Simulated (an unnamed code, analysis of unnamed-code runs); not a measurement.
# Charge state 0 of Mg_B in BP (F-43m), part 2 of 2

Aim: the structure, spin and electronic states of Mg_B in BP (F-43m) with charge 0. The model is a cell of 64 host atoms with 1 B taken out and 1 Mg put in.

unnamed code; plane-wave PAW DFT, r2SCAN; relaxation and single points of a defect supercell.

So far: Set-up; Relaxing the atoms, r2SCAN.

### 3. Levels and charges at this geometry

Level of this step: plane-wave PAW DFT, r2SCAN; single point of a neutral defect supercell on the structure relaxed with r2SCAN (unnamed code).

Defect states can disperse in a cell of this size, so the energy is taken again at a 2×2×2 shifted mesh, on the relaxed structure. This run also reports how far each state near the gap is spread, and the spin density at the nuclei.

The sampling is now a 2×2×2 shifted mesh.

Contents of q0_M1.point/input.yaml:

```yaml
crystal:
  checkpoint: "../q0_M1.relax_smeared.run"
  host: checkpoint
basis:
  ecutwfc: 500
  xc_grid: 2
hamiltonian:
  xc: r2scan
kpoints:
  mp_grid: { grid: [2, 2, 2], shift: [0.5, 0.5, 0.5] }
magnetization:
  spin_polarized: true
  initial_magnetization: 1
  spin_locking: { lock_magnetization: hard }
scf:
  occupations: { method: fermi_dirac, width: 0.01 }
  max_iter: 60
output:
  forces: true
  eigenvalues: true
  charged_corrections:
    epsilon: 9.3
    static_epsilon: 9.45
    defect_position: [0.5, 0.5, 0.5]
  eigenstates: { localisation: true }
  populations: true
  efg: {}
  band_densities: [{ bands: [v1, v1] }, { bands: [c1, c1] }]
  write_density: true
  write_potential: true
  volumetric_format: npy
  elf: true
checkpoint:
  read: "../q0_M1.relax_smeared.run"
  write: "../q0_M1.point.run"
  compress: false
  write_wavefunctions: false
  write_every: 100000
```

Run with:

```bash
$ dft run input.yaml --threads 4 --pin off --max-ram 7536MiB --backend cpu --events-out ev --progress --plain --runs-dir out
```

Numbers of over 12 decimals in the logs are rounded to 6 here.

Output:

```text
[...]
crystal.checkpoint: the structure is that of <dir>, a `relax` run, at its step 10: its result, under r2scan at a charge of 0 e; 64 atoms read, 0 with a starting moment; crystal.structure_sha256 for this input is
[...]
Crystal: 64 atoms, lattice volume = 746.836 Å³
Basis set: ecut = 500 eV, 18949 PW (Γ), exchange–correlation on 144×144×144 points (8 copies of the dense FFT grid, shifted against one another)
Bands: 196, of which v1, the nominal top of the filled ones, is band 132 counted from 1 (131 counted from 0)
Symmetry: 1 space group operations
[...]
k-points: 4 of 8 (time reversal used)
[...]
Stability of the state it starts from, as read at its close in the collinear treatment: not read, because the mixer in use, unlike msr1, does not test its closes by its own steps (another_mixer); its run was given moments
Starting moments: Σ|m| = 1 μB on 64 of 64 sites; this step starts from the density that it was given
[...]
SCF iter   1: F=—  HF=-31099.274533 eV  |F-HF|=—  |Δ(HF+E_count)|=         —  Δρ=2.08e-3 (↑1.70e-3 ↓2.08e-3)  dr2=1.12e-1  dr2_τ=1.42e-3  dr2_m=3.60e-3  M=1.000 μB ∫|m|=1.100 μB  β_m=1.20  ethr=4.35e-5  ⟨swp⟩=5.4  Hψ=11453  notcnv=0
[...]
spin=Collinear: Resta preconditioning applied to the charge; magnetization (m = ρ↑ − ρ↓) channel mixes plain (no charge-response kernel on spin).
SCF iter   2: F=—  HF=-31099.268551 eV  |F-HF|=—  |Δ(HF+E_count)|=   5.98e-3  Δρ=1.29e-3 (↑1.27e-3 ↓1.29e-3)  dr2=5.80e-2  dr2_τ=9.29e-5  dr2_m=6.55e-5  M=1.000 μB ∫|m|=1.070 μB  β_m=1.20  ethr=4.28e-5  ⟨swp⟩=2.0  Hψ=2101  notcnv=0  κ⁻¹=1.0e0(r=1)
[...]
SCF iter  14: F=-31099.256848 eV  HF=-31099.256848 eV  |F-HF|=1.68e-9  |Δ(HF+E_count)|=  7.17e-10  Δρ=3.04e-7 (↑2.80e-7 ↓3.04e-7)  dr2=3.18e-9  dr2_τ=7.72e-11  dr2_m=3.67e-11  M=1.000 μB ∫|m|=1.063 μB  ethr=2.48e-12  ⟨swp⟩=8.2  Hψ=7286  notcnv=0
SCF 1 converged in 14 iterations: F = -31099.256848 eV  dr2 = 3.18e-9
[...]
this state was not tested for a lower state beside it, because the mixer in use, unlike msr1, does not test its closes by its own steps (another_mixer; see scf.mixing.algorithm and scf.lower_state_search)
SCF converged after 14 iterations
Magnetization: 1.0000 μB (132.0000 up, 131.0000 down)
Absolute magnetization: 1.0646 μB (∫|ρ↑−ρ↓|, with the PAW one-centre terms)
[...]
Per-site moments (μB) at R_I (Å): [(0.00337576, 0.810451), (0.00150787, 0.808400), (0.00151398, 0.808383), [... 61 left out ...]
Free energy (F): -31099.256848 eV
[...]
Internal energy: -31099.250617 eV  (E = F + TS)
E sigma→0 (E₀):  -31099.253733 eV
Entropy (-TS):   -0.006230 eV (-0.097 meV/atom)
Fermi energy:    9.415809 (↑ 10.259950, ↓ 9.415809) eV
[...]
--- Forces (eV/Å), atoms counted from 1 ---
  atom   1  B      0.05790708    -0.05796731    -0.05911867
  atom   2  B      0.08114614    -0.04120161    -0.08318571
  [... 5 atoms left out ...]
  atom   8  P     -0.01898473     0.15246971     0.01975167
  [... 18 atoms left out ...]
  atom  27  B      0.12352617    -0.12112138    -0.04577944
  [... 3 atoms left out ...]
  atom  31  P     -0.02318662     0.01753839     0.14478934
  [... 10 atoms left out ...]
  atom  42  B      0.04839744    -0.12115956    -0.12445300
  [... 3 atoms left out ...]
  atom  46  P     -0.14672227     0.01732905     0.02631342
  [... 3 atoms left out ...]
  atom  50  B     -0.00609061    -0.09965797    -0.09838128
  atom  51  B      0.09966722    -0.09889491     0.00803698
  [... 1 atom left out ...]
  atom  53  P     -0.16530490     0.15904757     0.16467742
  [... 3 atoms left out ...]
  atom  57  Mg     0.07582471    -0.06584780    -0.07566180
  [... 2 atoms left out ...]
  atom  60  B      0.10263221     0.00351612    -0.10189849
  [... 4 atoms left out ...]
  max |Σ_I F_I| component: 1.49e-3 eV/Å
--- PAW observables at the nuclei: V_zz in 10²¹ V/m², potentials from the cell's mean, atoms counted from 1 ---
  [... 14 lines on atoms farther from the defect left out ...]
  atom   8  P  V_zz =    -8.332550   η = 0.0813   by run symmetry: allowed
            electrostatic potential = -1496.526017 V   contact ρ = 15990.109513 e/Å³   contact ρ_s (e/Å³): all electrons +0.137405, valence +0.081235
  [... 36 lines on atoms farther from the defect left out ...]
  atom  27  B  V_zz =    -0.084144   η = 0.4372   by run symmetry: allowed
[...]
atom  31  P  V_zz =    -8.417687   η = 0.0791   by run symmetry: allowed
[...]
atom  42  B  V_zz =    -0.083127   η = 0.4640   by run symmetry: allowed
[...]
atom  46  P  V_zz =    -8.391880   η = 0.0801   by run symmetry: allowed
[...]
atom  50  B  V_zz =    +0.090205   η = 0.3520   by run symmetry: allowed
[...]
atom  51  B  V_zz =    +0.089690   η = 0.3412   by run symmetry: allowed
[...]
atom  53  P  V_zz =    -4.043875   η = 0.0019   by run symmetry: allowed
[...]
atom  57  Mg V_zz =    +1.353826   η = 0.0114   by run symmetry: allowed
[...]
atom  60  B  V_zz =    +0.092350   η = 0.3665   by run symmetry: allowed
[...]
--- Band table (eV; the first three rows and the last of 8) ---
[...]
[... further k-points left out ...]
--- Löwdin populations: 64 sites ---
  site symbol       q [e]    m [muB]
     0      B      3.6852     0.0048
     1      B      3.6860     0.0024
  [... 5 atoms left out ...]
     7      P      4.8099     0.0775
  [... 18 atoms left out ...]
    26      B      3.6904     0.0169
  [... 3 atoms left out ...]
    30      P      4.8119     0.0733
  [... 10 atoms left out ...]
    41      B      3.6904     0.0169
  [... 3 atoms left out ...]
    45      P      4.8113     0.0743
  [... 3 atoms left out ...]
    49      B      3.6939     0.0119
    50      B      3.6939     0.0118
  [... 1 atom left out ...]
    52      P      4.7016     0.2410
  [... 3 atoms left out ...]
    56     Mg      8.5578    -0.0010
  [... 2 atoms left out ...]
    59      B      3.6938     0.0121
  [... 4 atoms left out ...]
  spilling = 0.008543 (of n_electrons = 263.000000)
--- Band densities, each state counted as filled ---
  window                                       electrons  max residual (eV)  cut levels
  bands: [v1, v1]                    1.000000 + 1.000000             1.3e-4           2
  bands: [c1, c1]                    1.000000 + 1.000000             9.3e-5           2
```

Run time: 3.7 min. Hardware: 4 threads of Arm Neoverse V1, shared host; peak memory 4.2 GiB; 15 min of CPU time.

Reading the cycles: dr2 is the Hartree energy of the density residual (eV), the measure of convergence; HF is the Harris–Foulkes estimate of the energy, which meets the free energy F at convergence.

Under r2SCAN at a 2×2×2 shifted mesh the largest force component on this structure is 0.23 eV/Å, so it isn't at rest in these settings.

States next to the filling edge at the first k-point, on the run's own zero (eigenstates.tsv). The participation number counts the atoms that a state is spread over, of 64; bands count from 0.

```tsv
spin	band	energy (eV)	occupation	participation	largest share on	share
down	125	7.936	1.00	44.0	B1	0.06
down	126	8.099	1.00	54.1	B17	0.03
down	127	8.519	1.00	50.8	P31	0.04
down	128	8.592	1.00	49.6	P53	0.05
down	129	8.674	1.00	9.1	P8	0.29
down	130	9.400	0.83	16.7	P31	0.15
down	131	9.540	0.00	17.0	P53	0.19
down	132	11.230	0.00	59.7	B4	0.03
down	133	11.251	0.00	60.2	P5	0.02
down	134	11.335	0.00	60.7	P64	0.03
down	135	11.786	0.00	60.2	P16	0.02
up	126	8.072	1.00	54.2	B9	0.03
up	127	8.488	1.00	49.4	P31	0.04
up	128	8.507	1.00	39.2	P53	0.07
up	129	8.551	1.00	11.3	P8	0.26
up	130	9.304	1.00	24.8	P53	0.14
up	131	9.306	1.00	18.4	P31	0.14
up	132	11.212	0.00	59.7	B4	0.03
up	133	11.238	0.00	60.3	P5	0.02
up	134	11.313	0.00	60.8	P64	0.03
up	135	11.761	0.00	60.2	B50	0.02
up	136	11.790	0.00	62.1	P8	0.02
```

Valence electrons by atom (Löwdin), nearest atoms first, with the excess over far atoms of the same element, which can also hold differences between inequivalent host sites (the log counts sites from 0):

```tsv
atom	distance from the centre (Å)	electrons	excess
Mg57	0.01	8.558	-
P46	2.26	4.811	0.587
P31	2.27	4.812	0.588
P8	2.28	4.810	0.586
P53	2.32	4.702	0.478
B60	3.26	3.694	-0.003
B51	3.26	3.694	-0.003
B50	3.26	3.694	-0.003
```

The largest moments in the atoms' spheres: P53 0.07, Mg57 0.03, P8 0.03, P46 0.02, P31 0.02, B17 0.02 μB.

Contact couplings A = (2/3) μ0 ge μB gN μN ρs / (2S h), for each element's most abundant magnetic isotope:

```tsv
atom	isotope	distance from the centre (Å)	contact spin density (e/Å³)	A (MHz)
P53	31P	2.32	0.475	127.6
P8	31P	2.28	0.137	36.9
P46	31P	2.26	0.131	35.2
P31	31P	2.27	0.129	34.7
P56	31P	4.98	0.106	28.5
P55	31P	4.98	0.106	28.4
P54	31P	4.99	0.106	28.4
P7	31P	4.98	0.0254	6.8
P6	31P	4.98	0.0253	6.8
P5	31P	4.97	0.0250	6.7
```

Spin density in the ac plane at fractional y = 0.500, through the centre, with atoms of B and Mg within 0.45 Å of it.

Values in units of 1e-2 e/Å³, 13 rows by 16 columns, each cell a mean:
```
1.1 0.7 0.1 0.0 0.0 0.0 0.0 0.0 0.0 0.0 0.0 0.0 0.0 0.0 0.2 0.4
0.3 0.1 0.1 0.4 0.2 0.0 0.0 0.0 0.0 0.0 0.0 0.0 0.2 0.2 0.1 0.1
0.0 0.1 0.6 1.1 0.3 0.1 0.0 0.0 0.0 0.0 0.0 0.1 0.3 0.3 0.1 0.0
0.0 0.0 0.2 0.3 0.6 0.3 0.0 0.0 0.1 0.1 0.0 0.1 0.2 0.2 0.1 0.0
0.0 0.0 0.0 0.1 0.1 0.0 0.3 0.4 0.4 0.5 0.2 0.0 0.1 0.1 0.1 0.0
0.0 0.0 0.0 0.0 0.0 0.2 0.5 0.4 0.4 0.4 0.3 0.0 0.0 0.0 0.0 0.0
0.0 0.0 0.0 0.0 0.0 0.3 0.4 0.6 0.6 0.4 0.4 0.1 0.0 0.0 0.0 0.0
0.0 0.0 0.0 0.0 0.0 0.3 0.6 0.3 0.5 1.5 1.0 0.1 0.0 0.1 0.0 0.0
0.0 0.0 0.0 0.1 0.0 0.1 0.2 0.2 0.4 0.7 0.2 0.0 0.2 0.1 0.0 0.0
0.0 0.0 0.2 0.2 0.2 0.1 0.0 0.0 0.0 0.0 0.0 0.4 0.4 0.5 0.2 0.0
0.0 0.1 0.3 0.4 0.2 0.2 0.1 0.0 0.0 0.0 0.1 0.1 1.1 1.5 0.4 0.0
0.4 0.1 0.1 0.1 0.1 0.1 0.0 0.0 0.0 0.0 0.0 0.0 0.3 0.4 0.1 0.4
0.6 0.4 0.1 0.0 0.0 0.0 0.0 0.0 0.0 0.0 0.0 0.0 0.0 0.0 0.4 1.2
```
Columns run along a (9.1 Å), rows up along c (9.1 Å). Atoms in or near the plane, at fractional coordinates: B at (0.00, 0.00), B at (0.24, 0.24), B at (0.00, 0.50), B at (0.24, 0.75), B at (0.50, 0.00), B at (0.75, 0.25), Mg at (0.50, 0.50), B at (0.75, 0.76).

Electrostatic potential energy in the ac plane at fractional y = 0.500, through the centre, with atoms of B and Mg within 0.45 Å of it. With pseudopotentials it is smooth inside the atoms' cores, unlike the true potential.

Values in eV, 13 rows by 16 columns, each cell a mean:
```
-24   3  10  11  11  10   7 -15 -24   3  10  11  11  10   7 -15
  9   8   8   8   8   8   8   9   9   8   8   8   8   8   7   9
 11  10   6 -21 -26   3  10  11  11  10   7 -16 -30   0   9  11
 11  10   6 -25 -31   3  11  12  12  11   8 -19 -34  -2  10  11
 10   8   7   7   8  10  10  10   9  10  10   8   7   8   8  10
-13   5   9  11  12  11   7 -12 -19   2  10  12  11  10   7  -6
-42  -2  10  11  12  11   3 -38 -48  -7   9  12  12  11   6 -31
 -1   7   8  10  11  11   8  -2  -7   5  10  11  11   9   7   2
 11   9   7   3   2   9  11  11  10  11  10   4   0   7   8  10
 11  11   4 -33 -39   1  11  12  12  11   7 -28 -43  -4  10  11
 11   9   7 -10 -13   5   9  11  11  10   7  -6 -15   4   9  11
  5   7   8  10  10   8   8   6   5   7   8  10  10   9   8   6
-36   0  10  11  11  10   6 -25 -36   0  10  11  11  10   6 -25
```
Columns run along a (9.1 Å; values clipped at the 3rd and 97th percentile), rows up along c (9.1 Å). Atoms in or near the plane, at fractional coordinates: B at (0.00, 0.00), B at (0.24, 0.24), B at (0.00, 0.50), B at (0.24, 0.75), B at (0.50, 0.00), B at (0.75, 0.25), Mg at (0.50, 0.50), B at (0.75, 0.76).

ELF of down spins in the ac plane at fractional y = 0.500, through the centre, with atoms of B and Mg within 0.45 Å of it. It is the smooth field of the valence electrons, not physical close to the nuclei.

Ten even steps from '_' (0.01) to '@' (0.79), each cell a mean:
```
..++##++::______::++%%**..--####==..____..--####--
**%%%%**==::..::--**@@@@####@@%%++::....--++%%@@%%
**########**++++**######**##%%##****++++##########
::--++%%@@%%##%%@@##++==::--==**%%@@####@@@@##==--
__..==##@@**--**@@##--..____::++%%%%====%%@@**::__
____::**##::__--##++::______..--##**____++##++..__
____--**%%==..==##++::______..--**##::::**%%++..__
..::==##@@%%**####**==::....--++##%%####@@%%**--..
==++**##%%##++**######==..::**####**++**####****++
##%%%%##++--::--++##++..____--####==::::==**%%@@%%
==##@@**--..__..--==..::====..--++::____..==%%@@**
__==##++..______......==--==--__::..______--****..
..++%%++::______..::..======::..::..____..==####--
**@@@@##==::....==**--..::::..--==::....::++%%@@%%
**######**++====**%%##--....==####++====****##%%##
::--++##@@%%########**==::..==**##%%####@@%%**==--
__..--##@@##==**##**--..____::==####++++%%%%++::__
____::**##::__--##++::______..--**++____++##==..__
____--##%%--__==%%**::______..==####::..**%%++..__
..::++%%@@%%**%%@@##==::....--**%%@@##**@@@@**--..
==++**##%%%%**##%%##****==++****##%%####%%%%##**++
##%%%%**++==----++##%%%%##%%@@%%**==----==**##%%%%
==%%@@**--..__..::**@@%%==**@@%%==..____..==##%%++
__==##++..______..++##==__..****--________--****..
```
Columns run along a (9.1 Å), rows up along c (9.1 Å). Atoms in or near the plane, at fractional coordinates: B at (0.00, 0.00), B at (0.24, 0.24), B at (0.00, 0.50), B at (0.24, 0.75), B at (0.50, 0.00), B at (0.75, 0.25), Mg at (0.50, 0.50), B at (0.75, 0.76).

From the caveats of place-levels on the r2SCAN run of this state at a 2×2×2 shifted mesh, each cut to its opening words:

- charge 0 (1 μB): its alignment with the host at atomic sites is doubtful: the mean over the far sites moves by -0.1078 eV from their farther parts to their nearer, more than [...]
- charge 0 (1 μB): its sublattices stand up to 0.0025 Å off the host's, which by the two runs' forces adds about +0.01 eV to its energy against the host's, and moves the band [...]
- charge 0 (1 μB): flagged: stability check not made

### 4. Summary of results

| Item | Value |
| --- | --- |
| charge | 0 |
| total moment | 1.00 μB, locked in the input |
| energy gained in the first finished relaxation of this state as set up | 6.81 eV, from the randomly displaced start |
| largest displacement from the ideal sites | 0.35 Å |
| neighbours of Mg57 | P 2.27, P 2.27, P 2.27, P 2.31, B 3.25, B 3.25, B 3.25, B 3.27, B 3.27, B 3.27, B 3.27, B 3.27, B 3.28, B 3.28 Å |
| move of Mg57 off its site | 0.01 Å |
| states at the filling edge | filled in part |

What this shows: At charge 0 the cell relaxes by 6.81 eV from its start (a figure that depends in part on that start) in its first finished relaxation; after the last one (r2SCAN) atoms stand up to 0.35 Å from the ideal sites. place-levels (r2SCAN) holds charge 0 at 1 μB, and puts (0/−1) at 0.26 eV above the valence top, with a gap of 1.41 eV. The energy fell by 6.814 eV from the randomly displaced start; against the sites as typed, P53 ends farthest off, by 0.35 Å, once the mean shift is taken out. Under r2SCAN at a 2×2×2 shifted mesh, some levels at the filling edge are filled in part, under a smearing of 0.01 eV. Under r2SCAN the spin or a carrier reads as spread out; as far as it is, those hyperfine couplings shrink as the cell grows and aren't those of a centre alone. Limits: r2SCAN makes the gap too small and tends to spread out bound carriers; force components of up to 0.23 eV/Å remain in a run at the final settings.

[Logs are printed without paths, hosts, clocks, repeated set-up lines and the standing remarks that a program may print on its own settings, such as how far it seeks lower states.]

[Hosts, paths, dates, database ids (printed as entryN), source tags and the programs' standing remarks are cut or masked in the printed files.]

[A defect's name tells the site on which it was built; relaxed atoms can leave that site.]

[For some hosts the program warned that the k-mesh of the response run may be too coarse for force constants and the static dielectric constant; such warnings are not shown here.]
